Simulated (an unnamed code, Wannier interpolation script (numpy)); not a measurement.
## Strain and the Hall conductivities of SiRu

How sensitive is the Hall response of SiRu to the lattice?

Main program and level: unnamed code; PBE, plane waves, spinors with spin–orbit coupling; Wannier interpolation.

### 1. Starting point

The structure is cubic, space group Pm-3m (No. 221). Conventional cell: a = 2.916 Å, b = 2.916 Å, c = 2.916 Å, α = 90.00°, β = 90.00°, γ = 90.00°. Nearest to Si lie 8 Ru at 2.53 Å. Nearest to Ru lie 8 Si at 2.53 Å. Farther neighbours are not listed.

The cell is taken from the Materials Project. The cell comes from a database of computed structures and need not be a phase that has been made.

### 2. Self-consistent run, the unnamed code

A spin Hall current needs spin–orbit coupling here, so the states are spinors from the start. The run fixes the density and the energy scale for the windows of the Wannier step. A path through the zone is solved too, as a test for the model.

input.yaml reads:

```yaml
crystal:
  lattice:
    - [2.91612407, 0.0, 0.0]
    - [0.0, 2.91612407, 0.0]
    - [0.0, 0.0, 2.91612407]
  atoms:
    - { symbol: Si, position: [0.5, 0.5, 0.5] }
    - { symbol: Ru, position: [0.0, 0.0, 0.0] }
kpoints:
  mp_grid: { grid: [7, 7, 7] }
  band_path:
    path:
      - [0.0, 0.0, 0.0]
      - [0.0, 0.5, 0.0]
      - [0.5, 0.5, 0.0]
      - [0.0, 0.0, 0.0]
      - [0.5, 0.5, 0.5]
      - [0.0, 0.5, 0.0]
    npoints: 15
scf:
  occupations: { method: fermi_dirac, width: 0.05 }
  n_extra_bands: 16
  max_iter: 120
hamiltonian:
  xc: pbe
magnetization:
  noncollinear: true
  spin_orbit: true
output:
  write_bands: true
  eigenvalues: true
checkpoint:
  write: ck
```

Command:

```
dft run input.yaml --threads 4 --pin off --max-ram 9216MiB --backend cpu --events-out ev --progress --plain --runs-dir out
```

Numbers of over 12 decimals in the logs are rounded to 6 here.

Log:

```text
scf.n_extra_bands = 16 over 20 filled bands (N_el = 20.0): the run solves 36 bands
Engine: dft, x86_64-unknown-linux-gnu
Pseudopotentials: kind: paw_fr
Pseudopotential: Si, paw_fr, valence charge 4, recommended cutoff 420 eV (normal), Si.paw#standard-fr
Pseudopotential: Ru, paw_fr, valence charge 16, recommended cutoff 420 eV (normal), Ru.paw#standard-fr
Functional definition: PBE
[...]
k-point 0: bands = [... 16 lower, 18.6410, 18.6410, 18.8586, 18.8586, 22.1233, 22.1233, 22.3801, 22.3801, ... 12 higher]
  k-point 1: bands = [... 16 lower, 18.0673, 18.0673, 18.7865, 18.7865, 21.1484, 21.1484, 23.1991, 23.1991, ... 12 higher]
  k-point 2: bands = [... 16 lower, 17.0321, 17.0321, 18.9189, 18.9189, 20.2421, 20.2421, 25.1517, 25.1517, ... 12 higher]
  k-point 19: bands = [... 16 lower, 19.4960, 19.4960, 19.6202, 19.6202, 20.7448, 20.7448, 22.9080, 22.9080, ... 12 higher]
[key lines of the parts left out:]
SCF converged after 8 iterations
Magnetization: |M| = 0.0000 μB,  M = (+0.0000, +0.0000, +0.0000) μB
Free energy (F): -6517.275114 eV
Fermi energy:    19.507768 eV
```

Elapsed: 2.9 s, on 4 threads of Intel Xeon Platinum 8488C (Sapphire Rapids), shared host; peak memory 0.45 GiB.

Numbers from this step:

```
Fermi energy : 19.51 eV
```

The run, held to time reversal, converged; its Fermi energy lies at 19.51 eV on this program's zero.

### 3. Wannier functions

Hall sums need up to millions of k-points, far too many to solve directly. Wannier functions carry the Hamiltonian from a coarse mesh to any point. States in the frozen window are kept exactly on the mesh, and the wide outer window gives the s and p orbitals states to project on.

Trial orbitals: Si 3s, Si 3p, Ru 5s, Ru 5p and Ru 4d (26 spinor functions). The windows are counted from the Fermi energy of the run before: outer to 46.4 eV above it, frozen to 3.0 eV.

input.yaml, the sections that differ from step 2:

```yaml
kpoints:
  mp_grid: { grid: [7, 7, 7] }
checkpoint:
  read: ck
output:
  wannier:
    kmesh: [5, 5, 5]
    projections:
      - { species: Si, l: s, shell: 3 }
      - { species: Si, l: p, shell: 3 }
      - { species: Ru, l: s, shell: 5 }
      - { species: Ru, l: p, shell: 5 }
      - { species: Ru, l: d, shell: 4 }
    seedname: w
    disentanglement: { window: [6.29, 65.95], frozen_window: [6.29, 22.51] }
# crystal, scf, hamiltonian, magnetization: as in step 2
```

Log:

```text
Ru: the file doesn't list 5p, so it is added from the neutral free atom; the dataset's partial waves leave at most 2.3e-2 of an orbital's norm unspanned inside its sphere
[...]
Crystal: 2 atoms, lattice volume = 24.798 Å³
Basis set: ecut = 420 eV, 461 PW (Γ)
Bands: 36, of which v1, the nominal top of the filled ones, is band 20 counted from 1 (19 counted from 0)
[...]
k-point 0: bands = [... 16 lower, 18.6410, 18.6410, 18.8585, 18.8585, 22.1233, 22.1233, 22.3801, 22.3801, ... 12 higher]
  k-point 1: bands = [... 16 lower, 18.0672, 18.0672, 18.7865, 18.7865, 21.1484, 21.1484, 23.1991, 23.1991, ... 12 higher]
  k-point 2: bands = [... 16 lower, 17.0321, 17.0321, 18.9189, 18.9189, 20.2421, 20.2421, 25.1518, 25.1518, ... 12 higher]
  k-point 19: bands = [... 16 lower, 19.4960, 19.4960, 19.6202, 19.6202, 20.7448, 20.7448, 22.9080, 22.9080, ... 12 higher]
[key lines of the parts left out:]
SCF converged after 3 iterations
Magnetization: |M| = 0.0000 μB,  M = (+0.0000, +0.0000, +0.0000) μB
Free energy (F): -6517.275114 eV
Fermi energy:    19.507765 eV
```

Run time: 6.5 s. Hardware: 4 threads; peak memory 0.68 GiB; 16 s of CPU time.

The run warns that some states missed the solver's threshold; the test on the path below shows whether that reached the model.

The run wrote the overlaps, projections and energies for the next step.

### 4. Interpolation on dense meshes

The spin Berry curvature peaks sharply where spin–orbit coupling splits states near the Fermi energy, so the sum is repeated on finer meshes, and a temperature smooths the occupation step.

A script picks the subspace from the projections, lowers the spread by a short descent, and takes spin and orbital operators from the orthonormalised projections. Pairs of states closer than 0.02 eV are damped in the spin and orbital sums (the key broadening serves the optics alone). Meshes are rounded to multiples of the Wannier mesh, and the results are averaged over the point group, which imposes its zeros and equalities. The tops of the windows are set anew from the energies on the Wannier mesh. 

berry.in reads:

```
seed = w
model = projections
fermi_energy = 19.50777
temperature = 100
threads = 4
electrons = 12
meshes = 35 35 35  70 70 70  110 110 110
reduce_mesh = true
outer_window = 6.29 65.16
frozen_window = 6.29 22.51
subspace_iterations = 15
spread_steps = 150
start = atomic
broadening = 0.1
bands_file = bands.tsv
path = 0 0 0  0 0.5 0  0.5 0.5 0  0 0 0  0.5 0.5 0.5  0 0.5 0
check_window = 1.5
```

Command:

```
python berry.py berry.in
```

Log:

```text
Wannier interpolation of Berry-phase quantities

 bands 78, functions 26, k-points 125 (5 5 5), neighbours 6
 states in the outer window: 60 to 68; frozen: 12 to 18
 subspace: Omega_I = 19.6897 A^2 after 15 iterations; least singular value of the projections 7.45e-02; spread descent 150 steps; share on the trial orbitals 0.9833
 total spread 25.5847 A^2
   n      centre (A)                     spread (A^2)
   1    1.0771    1.6983    1.2936     0.9057
   2    1.7347    1.1098    1.2763     0.9047
   3    1.4542    1.4678    1.9361     0.9094
   4    1.4749    1.4415    1.9376     0.9075
   5    1.8643    1.6607    1.3006     0.9047
   6    1.0038    1.3957    1.3175     0.9059
[...]
sums are averaged over 96 operations of the point group (48 with time reversal)
 Fermi level of the model for 12 electrons at 100 K: 19.7611 eV (+253 meV from the typed one)

 bands on the path within 1.5 eV of the Fermi level: miss against the run's own, r.m.s. 42.0 meV, largest 164 meV (512 levels)
 model ready after 17 s

 anomalous Hall conductivity at the Fermi level (S/cm)
   mesh            T = 0: yz          zx          xy    |  T: yz          zx          xy       seconds   points summed
   35   35   35          0.0         0.0         0.0  |         0.0         0.0         0.0      16.0     42875
   70   70   70          0.0         0.0         0.0  |         0.0         0.0         0.0       5.5     15000
  110  110  110          0.0         0.0         0.0  |         0.0         0.0         0.0      16.4     45500
 mesh 35 35 35: spin Hall z:xy x:yz y:zx     266.4     266.4     266.4; orbital    1697.4    1697.4    1697.4; Nernst   0.000   0.000   0.000
 mesh 70 70 70: spin Hall z:xy x:yz y:zx     285.0     285.0     285.0; orbital    1698.2    1698.2    1698.2; Nernst   0.000   0.000   0.000
 mesh 110 110 110: spin Hall z:xy x:yz y:zx     255.7     255.7     255.7; orbital    1701.2    1701.2    1701.2; Nernst   0.000   0.000   0.000
 largest part removed by the averaging on the shifted mesh 35 35 35 (noise of model and mesh): ahc 2, shc 42, ohc 58

 at the Fermi level, T = 100 K: states below 12.000, density of states 0.239 /eV a cell
[...]
plasma energies xx yy zz (eV):    5.741    5.741    5.741
[...]
spin Hall conductivity ((hbar/e) S/cm); rows current, columns field
   x         0.0        0.0        0.0
             0.0        0.0      255.7
             0.0     -255.7        0.0
   y         0.0        0.0     -255.7
             0.0        0.0        0.0
           255.7        0.0        0.0
   z         0.0      255.7        0.0
          -255.7        0.0        0.0
             0.0        0.0        0.0
 orbital (atom-centred) Hall conductivity ((hbar/e) S/cm); rows current, columns field
   x         0.0        0.0        0.0
             0.0        0.0     1701.2
             0.0    -1701.2        0.0
   y         0.0        0.0    -1701.2
             0.0        0.0        0.0
          1701.2        0.0        0.0
   z         0.0     1701.2        0.0
         -1701.2        0.0        0.0
             0.0        0.0        0.0
[...]
done after 54 s
```

It took 55 s on 4 threads; peak memory 0.4 GiB.

The model's Fermi energy had to move by over 0.25 eV to hold the electrons, so its sums are not taken as properties.

This step gave:

```yaml
least_singular_value_of_the_projections: 0.07454
miss_along_the_path_near_the_fermi_energy_r_m_s: 0.04203 eV
miss_along_the_path_near_the_fermi_energy_largest: 0.1639 eV
```

### 5. Self-consistent run, the unnamed code

The cell is changed (axial strain -0.040, counted from the unstrained cell), and the chain is run anew.

The cell differs from the one that the last finished run ended in (a 2.916 → 2.976 Å, b 2.916 → 2.976 Å, c 2.916 → 2.799 Å).

input.yaml, the sections that differ from step 3:

```yaml
crystal:
  lattice:
    - [2.97625667, 0.0, 0.0]
    - [0.0, 2.97625667, 0.0]
    - [0.0, 0.0, 2.79947911]
  atoms:
    - { symbol: Si, position: [0.5, 0.5, 0.5] }
    - { symbol: Ru, position: [0.0, 0.0, 0.0] }
kpoints:
  mp_grid: { grid: [7, 7, 8] }
  band_path:
    path:
      - [0.0, 0.0, 0.0]
      - [0.0, 0.5, 0.0]
      - [0.5, 0.5, 0.0]
      - [0.0, 0.0, 0.0]
      - [0.0, 0.0, 0.5]
      - [0.0, 0.5, 0.5]
    npoints: 15
output:
  write_bands: true
  eigenvalues: true
checkpoint:
  write: ck
# scf, hamiltonian, magnetization: as in step 3
```

Command:

```
dft run input.yaml --threads 4 --pin off --max-ram 9216MiB --backend cpu --events-out ev --progress --plain --runs-dir out
```

Log:

```text
[...]
Crystal: 2 atoms, lattice volume = 24.798 Å³
Basis set: ecut = 420 eV, 477 PW (Γ)
Bands: 36, of which v1, the nominal top of the filled ones, is band 20 counted from 1 (19 counted from 0)
Symmetry: 16 space group operations + 16 with time reversal
[...]
k-points: 50 of 392
Projection manifold: j_resolved (fully-relativistic pseudo-atomic orbitals)
[...]
k-point 0: bands = [... 16 lower, 18.8966, 18.8966, 19.0601, 19.0601, 21.5903, 21.5903, 21.7741, 21.7741, ... 12 higher]
  k-point 1: bands = [... 16 lower, 18.2565, 18.2565, 18.5231, 18.5231, 22.2181, 22.2181, 22.5285, 22.5285, ... 12 higher]
  k-point 2: bands = [... 16 lower, 17.1695, 17.1695, 18.6501, 18.6501, 20.8823, 20.8823, 24.2119, 24.2119, ... 12 higher]
  k-point 49: bands = [... 16 lower, 19.4704, 19.4704, 20.0028, 20.0028, 21.8963, 21.8963, 22.1558, 22.1558, ... 12 higher]
[key lines of the parts left out:]
SCF converged after 7 iterations
Magnetization: |M| = 0.0000 μB,  M = (+0.0000, +0.0000, +0.0000) μB
Free energy (F): -6517.228670 eV
Fermi energy:    19.642979 eV
```

It took 2.3 s on 4 threads; peak memory 0.5 GiB.

Read from the output:

```
Fermi energy : 19.64 eV
```

The run, held to time reversal, converged; its Fermi energy lies at 19.64 eV on this program's zero.

### 6. Overlaps and projections

The Wannier step is made anew for this run.

Trial orbitals: Si 3s, Si 3p, Ru 5s, Ru 5p and Ru 4d (26 spinor functions). The windows are counted from the Fermi energy of the run before: outer to 46.4 eV above it, frozen to 3.0 eV.

input.yaml, the sections that differ from step 5:

```yaml
kpoints:
  mp_grid: { grid: [7, 7, 8] }
checkpoint:
  read: ck
output:
  wannier:
    kmesh: [5, 5, 5]
    projections:
      - { species: Si, l: s, shell: 3 }
      - { species: Si, l: p, shell: 3 }
      - { species: Ru, l: s, shell: 5 }
      - { species: Ru, l: p, shell: 5 }
      - { species: Ru, l: d, shell: 4 }
    seedname: w
    disentanglement:
      window: [6.27, 66.08]
      frozen_window: [6.27, 22.64]
      conv_tol: 1.0e-07
      mix: 1.0
    minimise: true
    conv_tol: 1.0e-05
    max_iter: 1500
    write_tb: true
# crystal, scf, hamiltonian, magnetization: as in step 5
```

Log:

```text
[...]
Crystal: 2 atoms, lattice volume = 24.798 Å³
Basis set: ecut = 420 eV, 477 PW (Γ)
Bands: 36, of which v1, the nominal top of the filled ones, is band 20 counted from 1 (19 counted from 0)
Symmetry: 16 space group operations + 16 with time reversal
[...]
k-points: 50 of 392
Projection manifold: j_resolved (fully-relativistic pseudo-atomic orbitals)
[...]
k-point 2: bands = [... 16 lower, 17.1695, 17.1695, 18.6500, 18.6500, 20.8823, 20.8823, 24.2119, 24.2119, ... 12 higher]
  k-point 49: bands = [... 16 lower, 19.4703, 19.4703, 20.0028, 20.0028, 21.8963, 21.8963, 22.1558, 22.1558, ... 12 higher]
Wannier search: line search 1 of at most 1500: gauge-dependent spread (as the search counts it) 13.3805748 Å², largest recent change 6.4e0 Å² and fall left 1.2e-1 Å² against conv_tol 1.0e-5 Å², 0 stops escaped
[key lines of the parts left out:]
SCF converged after 3 iterations
Magnetization: |M| = 0.0000 μB,  M = (+0.0000, +0.0000, +0.0000) μB
Free energy (F): -6517.228670 eV
Fermi energy:    19.642977 eV
```

The job ended after 15 s (4 threads; peak memory 0.68 GiB; 44 s of CPU time).

Read from the output:

- gauge-invariant spread: 20.07 Å²
- total spread: 25.80 Å²
- line searches of the spread: 48
- subspace iterations: 79
- mean miss of frozen states between mesh points: 0.01612 eV

### 7. Interpolation on dense meshes

The script again builds its own model from the overlaps and sums it.

berry.in reads:

```
seed = w
model = projections
fermi_energy = 19.64298
temperature = 100
threads = 4
electrons = 12
meshes = 25 25 25  55 55 55  85 85 85
reduce_mesh = true
outer_window = 6.27 65.40
frozen_window = 6.27 22.64
subspace_iterations = 15
spread_steps = 150
start = atomic
l_leaves_out = 4  # p shells of the metals
broadening = 0.1
bands_file = bands.tsv
path = 0 0 0  0 0.5 0  0.5 0.5 0  0 0 0  0 0 0.5  0 0.5 0.5
check_window = 1.5
```

Command:

```
python berry.py berry.in
```

Log:

```text
Wannier interpolation of Berry-phase quantities

 bands 78, functions 26, k-points 125 (5 5 5), neighbours 6
 states in the outer window: 60 to 68; frozen: 12 to 16
 subspace: Omega_I = 19.6800 A^2 after 15 iterations; least singular value of the projections 6.75e-02; spread descent 47 steps; share on the trial orbitals 0.9830
 total spread 32.4405 A^2
   n      centre (A)                     spread (A^2)
   1    1.4881    1.4881    1.3997     1.0590
   2    1.4881    1.4881    1.3997     1.0590
   3    1.4881    1.4881    1.3997     1.1450
   4    1.4881    1.4881    1.3997     1.1450
   5    1.4881    1.4881    1.3997     1.1109
   6    1.4881    1.4881    1.3997     1.1109
[...]
sums are averaged over 32 operations of the point group (16 with time reversal)
 Fermi level of the model for 12 electrons at 100 K: 19.7892 eV (+146 meV from the typed one)

 bands on the path within 1.5 eV of the Fermi level: miss against the run's own, r.m.s. 11.0 meV, largest 55 meV (502 levels)
 model ready after 10 s

 anomalous Hall conductivity at the Fermi level (S/cm)
   mesh            T = 0: yz          zx          xy    |  T: yz          zx          xy       seconds   points summed
   25   25   25          0.0         0.0         0.0  |         0.0         0.0         0.0       5.6     15625
   55   55   55          0.0         0.0         0.0  |         0.0         0.0         0.0       5.7     15750
   85   85   85          0.0         0.0         0.0  |         0.0         0.0         0.0      23.0     50625
 mesh 25 25 25: spin Hall z:xy x:yz y:zx     308.6     134.0     196.3; orbital    1729.5    1220.6    1341.2; Nernst   0.000   0.000   0.000
 mesh 55 55 55: spin Hall z:xy x:yz y:zx     342.4     171.6     200.7; orbital    1687.6    1252.0    1389.0; Nernst   0.000   0.000   0.000
 mesh 85 85 85: spin Hall z:xy x:yz y:zx     363.9     159.0     209.8; orbital    1698.9    1237.7    1406.5; Nernst   0.000   0.000   0.000
 largest part removed by the averaging on the shifted mesh 25 25 25 (noise of model and mesh): ahc 0, shc 30, ohc 69

 at the Fermi level, T = 100 K: states below 12.001, density of states 0.243 /eV a cell
[...]
plasma energies xx yy zz (eV):    5.533    5.533    5.905
[...]
spin Hall conductivity ((hbar/e) S/cm); rows current, columns field
   x         0.0        0.0        0.0
             0.0        0.0      159.0
             0.0     -209.8        0.0
   y         0.0        0.0     -159.0
             0.0        0.0        0.0
           209.8        0.0        0.0
   z         0.0      363.9        0.0
          -363.9        0.0        0.0
             0.0        0.0        0.0
 orbital (atom-centred) Hall conductivity ((hbar/e) S/cm); rows current, columns field
   x         0.0        0.0        0.0
             0.0        0.0     1237.7
             0.0    -1406.5        0.0
   y         0.0        0.0    -1237.7
             0.0        0.0        0.0
          1406.5        0.0        0.0
   z         0.0     1698.9        0.0
         -1698.9        0.0        0.0
             0.0        0.0        0.0
[...]
done after 45 s
```

The job ended after 45 s (4 threads; peak memory 0.4 GiB; 2.5 min of CPU time).

Counting electrons on the dense mesh moves the Fermi energy by +146 meV from the typed one; the mesh and smearing of the self-consistent run and the miss of the model all enter. All sums of the script use the moved value.

The model follows the run's bands within 1.5 eV of the Fermi energy to 11 meV r.m.s. and 55 meV at worst, inside the 50 and 400 meV that were set as limits.

On the meshes from coarse to fine the spin Hall component z:xy at 100 K reads 309, 342 and 364 (hbar/e) S/cm. The last step changes it by about 6 %, in the same direction as the step before and not much less, so it is still drifting.

### 8. Self-consistent run, the unnamed code

The cell is changed (volume strain -0.030, counted from the unstrained cell), and the chain is run anew.

The cell differs from the one that the last finished run ended in (a 2.976 → 2.887 Å, b 2.976 → 2.887 Å, c 2.799 → 2.887 Å).

input.yaml, the sections that differ from step 6:

```yaml
crystal:
  lattice:
    - [2.88666626, 0.0, 0.0]
    - [0.0, 2.88666626, 0.0]
    - [0.0, 0.0, 2.88666626]
  atoms:
    - { symbol: Si, position: [0.5, 0.5, 0.5] }
    - { symbol: Ru, position: [0.0, 0.0, 0.0] }
kpoints:
  mp_grid: { grid: [7, 7, 7] }
  band_path:
    path:
      - [0.0, 0.0, 0.0]
      - [0.0, 0.5, 0.0]
      - [0.5, 0.5, 0.0]
      - [0.0, 0.0, 0.0]
      - [0.5, 0.5, 0.5]
      - [0.0, 0.5, 0.0]
    npoints: 15
output:
  write_bands: true
  eigenvalues: true
checkpoint:
  write: ck
# scf, hamiltonian, magnetization: as in step 6
```

Command:

```
dft run input.yaml --threads 4 --pin off --max-ram 9216MiB --backend cpu --events-out ev --progress --plain --runs-dir out
```

Log:

```text
[...]
Crystal: 2 atoms, lattice volume = 24.054 Å³
Basis set: ecut = 420 eV, 461 PW (Γ)
Bands: 36, of which v1, the nominal top of the filled ones, is band 20 counted from 1 (19 counted from 0)
Symmetry: 48 space group operations + 48 with time reversal
[...]
k-points: 20 of 343
Projection manifold: j_resolved (fully-relativistic pseudo-atomic orbitals)
[...]
k-point 0: bands = [... 16 lower, 19.3308, 19.3308, 19.5493, 19.5493, 22.9059, 22.9059, 23.1730, 23.1730, ... 12 higher]
  k-point 1: bands = [... 16 lower, 18.7288, 18.7288, 19.4796, 19.4796, 21.9304, 21.9304, 24.0168, 24.0168, ... 12 higher]
  k-point 2: bands = [... 16 lower, 17.6514, 17.6514, 19.6205, 19.6205, 21.0106, 21.0106, 26.0187, 26.0187, ... 12 higher]
  k-point 19: bands = [... 16 lower, 20.2167, 20.2167, 20.3484, 20.3484, 21.4799, 21.4799, 23.7088, 23.7088, ... 12 higher]
[key lines of the parts left out:]
SCF converged after 8 iterations
Magnetization: |M| = 0.0000 μB,  M = (+0.0000, +0.0000, +0.0000) μB
Free energy (F): -6517.223430 eV
Fermi energy:    20.239433 eV
```

Wall time 2.1 s (4 threads); peak memory 0.43 GiB; 7 s of CPU time.

Read from the output:

```yaml
fermi_energy: 20.24 eV
```

The run, held to time reversal, converged; its Fermi energy lies at 20.24 eV on this program's zero.

[end of part 1 of 2]

[Logs and program files are shortened in this print: banners, set-up blocks, solver, clock and traceback lines can be left out without a mark of their own.]

[Logs are printed without paths, hosts, clocks, repeated set-up lines and the standing remarks that a program may print on its own settings, such as how far it seeks lower states.]

[Hosts, paths, dates, database ids (printed as entryN), source tags and the programs' standing remarks are cut or masked in the printed files.]

[Where a cell is said to come from a database of computed structures, the database is the Materials Project.]

[Lattice constants of own cells that a recipe calls measured were typed without a cited source.]
